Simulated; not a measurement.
# Optical response of a layer of TiS2, part 2 of 2

Wanted: the polarisability per area and the absorbance of a TiS2 sheet.

DFT, PBE, plane-wave PAW, default files, scalar-relativistic, independent-particle optical response without local fields.

So far. Step 3 (Ground state and bands): The gap, 0.06 eV, is so small that the occupations stay smeared, and the carriers that the smearing makes get a Drude term. The cell is left with forces up to 0.01 eV/Å after its relaxation.

**3. Ground state and bands (continued)**

Level of this step: DFT, PBE, plane-wave PAW, default files, scalar-relativistic, ground state.

The electronic bands at the labelled points (eV, zero at the Fermi level; v1 is the highest filled band, c1 the lowest empty one):

```tsv
point	v4	v3	v2	v1	c1	c2	c3	c4
Γ	-2.77	-1.42	0.00	0.00	0.44	0.44	1.08	3.60
halfway	-2.89	-2.62	-1.21	-1.05	0.38	1.46	1.70	2.89
M	-2.84	-2.73	-1.93	-1.40	0.06	1.47	1.85	3.58
halfway	-2.94	-2.80	-2.35	-2.02	0.72	1.54	1.72	3.07
K	-4.03	-2.64	-2.40	-2.40	1.12	1.59	1.59	3.20
halfway	-3.22	-2.49	-2.03	-1.08	0.78	1.28	1.80	2.82
Γ	-2.77	-1.42	0.00	0.00	0.44	0.44	1.08	3.60
```

**4. Spectrum**

With the density converged, the vertical transitions are summed over the zone.

This step: DFT, PBE, plane-wave PAW, default files, scalar-relativistic, independent-particle optical response without local fields.

File input.yaml:

```yaml
crystal:
  lattice:
    - [3.4128299469, 2.9e-09, 0.0]
    - [-1.7064149759, 2.9555974314, 0.0]
    - [0.0, 0.0, 17.84]
  atoms:
    - { symbol: Ti, position: [0.0, 0.0, 0.5000224944] }
    - { symbol: S, position: [0.6666666667, 0.3333333333, 0.5796752095] }
    - { symbol: S, position: [0.3333333333, 0.6666666667, 0.4203247905] }
kpoints:
  mp_grid: { grid: [12, 12, 1] }
scf:
  occupations: { method: fermi_dirac, width: 0.1 }
hamiltonian:
  xc: pbe
  pseudopotentials: { kind: paw }
output:
  optics:
    e_range: [0, 10]
    de: 0.05
    sigma: 0.1
    drude_damping: 0.1
    nscf_kmesh: { grid: [21, 21, 1] }
    bands: { spectra_wanted_up_to: 10 }
```

The run is started by

```
$ dft run input.yaml --threads 4 --pin off --max-ram 8192MiB --backend cpu --events-out ev --progress --plain --runs-dir out
```

Numbers of over 12 decimals in the logs are rounded to 6 here.

What it wrote:

```text
[...]
Crystal: 3 atoms, lattice volume = 179.951 Å³
Basis set: ecut = 420 eV, 3551 PW (Γ)
Bands: 16, of which v1, the nominal top of the filled ones, is band 12 counted from 1 (11 counted from 0)
Symmetry: 6 space group operations
[...]
k-points: 19 of 144 (time reversal used)
[...]
SCF iter   1: F=—  HF=-4307.698163 eV  |F-HF|=—  |Δ(HF+E_count)|=         —  Δρ=1.67e-3  dr2=9.97e-3  ethr=1.77e-3  ⟨swp⟩=7.9  Hψ=1921  notcnv=0
[...]
SCF iter  11: F=-4307.698555 eV  HF=-4307.698555 eV  |F-HF|=7.28e-12  |Δ(HF+E_count)|=  4.18e-11  Δρ=1.37e-8  dr2=4.52e-13  ethr=1.00e-12  ⟨swp⟩=3.4  Hψ=777  notcnv=0
SCF 1 converged in 11 iterations: F = -4307.698555 eV  dr2 = 4.52e-13
[...]
WARN: output.optics: on 7 of the rows wanted, those up to 10.000 eV, the energy-loss function is not bounded in the bands left out, and is left empty along some axis. In full: what the bands over the 39 summed would add to eps1, eps2 and the energy-loss function is held between a lower and an upper bound (10 Lanczos steps). eps1, eps2 and their loss function (loss_summed_bands) are given on every row as the summed ba [...]
SCF converged after 11 iterations
Free energy (F): -4307.698555 eV
[...]
Internal energy: -4307.685751 eV  (E = F + TS)
E sigma→0 (E₀):  -4307.692153 eV
Entropy (-TS):   -0.012804 eV (-4.268 meV/atom)
Fermi energy:    -1.544266 eV
[...]
--- Band table (eV; the first three rows and the last of 19) ---
  k-point 0: bands = [... 8 lower, -4.2149, -2.8665, -1.4447, -1.4447, -1.0059, -1.0059, -0.3683, 2.1514]
  k-point 1: bands = [... 8 lower, -4.1863, -2.6614, -2.1381, -1.8374, -0.8376, -0.6288, -0.2106, 1.8582]
  k-point 2: bands = [... 8 lower, -4.1192, -3.2508, -2.4147, -2.3172, -0.8974, -0.2125, 0.0619, 1.4391]
  k-point 18: bands = [... 8 lower, -5.4740, -4.0927, -3.8494, -3.8488, -0.3285, 0.1494, 0.1499, 1.7514]
```

Wall time 26 s (4 threads of Arm Neoverse V2, shared host); peak memory 1.5 GiB; 1.7 min of CPU time.

Read-outs, printed or worked out from the files:

```
strongest absorbance peak                           : 1.599 eV
peak absorbance                                     : 18.34 %
bands summed                                        : 39
spectra valid up to                                 : 15.58 eV
program's estimate of the k-sum error in Im epsilon : 0.06 %
electrons in the f-sum                              : 16.72
```

The absorbance of the free sheet, E ∥ x or y has structure finer than the step of the table below, so its rows give means over 0.25 eV, whole bins alone (the curve runs from 0.3 to 10 eV). Peaks (eV: height): 1.600: 18.3, 3.850: 16.7, 6.700: 6.01, 7.900: 7.89.

The absorbance of the free sheet, E ∥ x or y by photon energy; means over each step:

```tsv
photon energy (eV)	absorbance of the free sheet, E ∥ x or y (%)
0.50	1.29
0.75	2.35
1.00	3.59
1.25	5.15
1.50	13.6
1.75	12.3
2.00	6.04
2.25	3.99
2.50	2.97
2.75	3.43
3.00	6.03
3.25	6.60
3.50	7.41
3.75	12.7
4.00	14.9
4.25	13.6
4.50	12.4
4.75	12.2
5.00	12.1
5.25	9.96
5.50	8.93
5.75	8.21
6.00	5.77
6.25	4.14
6.50	4.65
6.75	4.71
7.00	2.39
7.25	2.05
7.50	2.34
7.75	5.24
8.00	6.90
8.25	4.95
8.50	5.43
8.75	5.54
9.00	9.54
9.25	9.95
9.50	10.1
9.75	11.3
```

The Im polarisability per area, E ∥ x or y has structure finer than the step of the table below, so its rows give means over 0.5 eV, whole bins alone (the curve runs from 0.3 to 10 eV). Peaks (eV: height): 1.60: 22.3, 3.85: 8.26.

Im polarisability per area, E ∥ x or y against photon energy; means over each step:

```tsv
photon energy (eV)	Im polarisability per area, E ∥ x or y (Å)
1.0	5.82
1.5	14.4
2.0	5.65
2.5	2.01
3.0	3.09
3.5	3.88
4.0	6.90
4.5	5.08
5.0	4.19
5.5	2.81
6.0	1.66
6.5	1.22
7.0	0.617
7.5	0.569
8.0	1.34
8.5	1.03
9.0	1.68
9.5	1.88
```

Table of Re polarisability per area, E ∥ x or y by photon energy:

```tsv
photon energy (eV)	Re polarisability per area, E ∥ x or y (Å)
0.50	6.82
0.75	8.43
1.00	8.81
1.25	9.86
1.50	12.7
1.75	-6.44
2.00	-3.24
2.25	-1.24
2.50	0.432
2.75	2.50
3.00	2.28
3.25	2.85
3.50	2.66
3.75	5.04
4.00	0.181
4.25	-0.435
4.50	-1.09
4.75	-1.24
5.00	-1.42
5.25	-2.11
5.50	-2.04
5.75	-1.94
6.00	-2.04
6.25	-1.26
6.50	-0.955
6.75	-1.37
7.00	-0.746
7.25	-0.313
7.50	0.233
7.75	0.797
8.00	-0.103
8.25	0.128
8.50	0.422
8.75	0.684
9.00	0.900
9.25	0.377
9.50	0.443
9.75	0.501
10.00	0.302
```

**5. Summary of results**

```
gap on the path              : 0.0582 eV
least direct gap on the path : 0.435 eV
strongest absorbance peak    : 1.60 eV
peak absorbance              : 18.3 %
```

What this shows: At this level (PBE, independent particles) the TiS2 sheet is metallic or nearly so and absorbs 3.9 % of green light at normal incidence. In the base run the highest peak of the absorbance, the carriers’ rise at the lowest energies apart, is 18.3 % of normally incident light, at 1.60 eV (E ∥ x, up to 10 eV). The carriers' damping of 0.1 eV is typed, not computed; it shapes the response at the lowest energies. The run has no spin polarisation; magnetic order or correlation, untested here, could change the spectrum. In the base run the cell is 17.8 Å high, and the in-plane polarisability is (ε − 1) times that height over 4π; a run in another cell uses its own height. The gap is so small that the smearing puts carriers across it; at a true gap they would be absent, and excitons are missing too. The Fermi-Dirac width of 0.1 eV acts as an electron temperature of 1200 K in the carriers' term.

[Logs are printed without paths, hosts, clocks, repeated set-up lines and the standing remarks that a program may print on its own settings, such as how far it seeks lower states.]

[Hosts, paths, dates, database ids (printed as entryN), source tags and the programs' standing remarks are cut or masked in the printed files.]
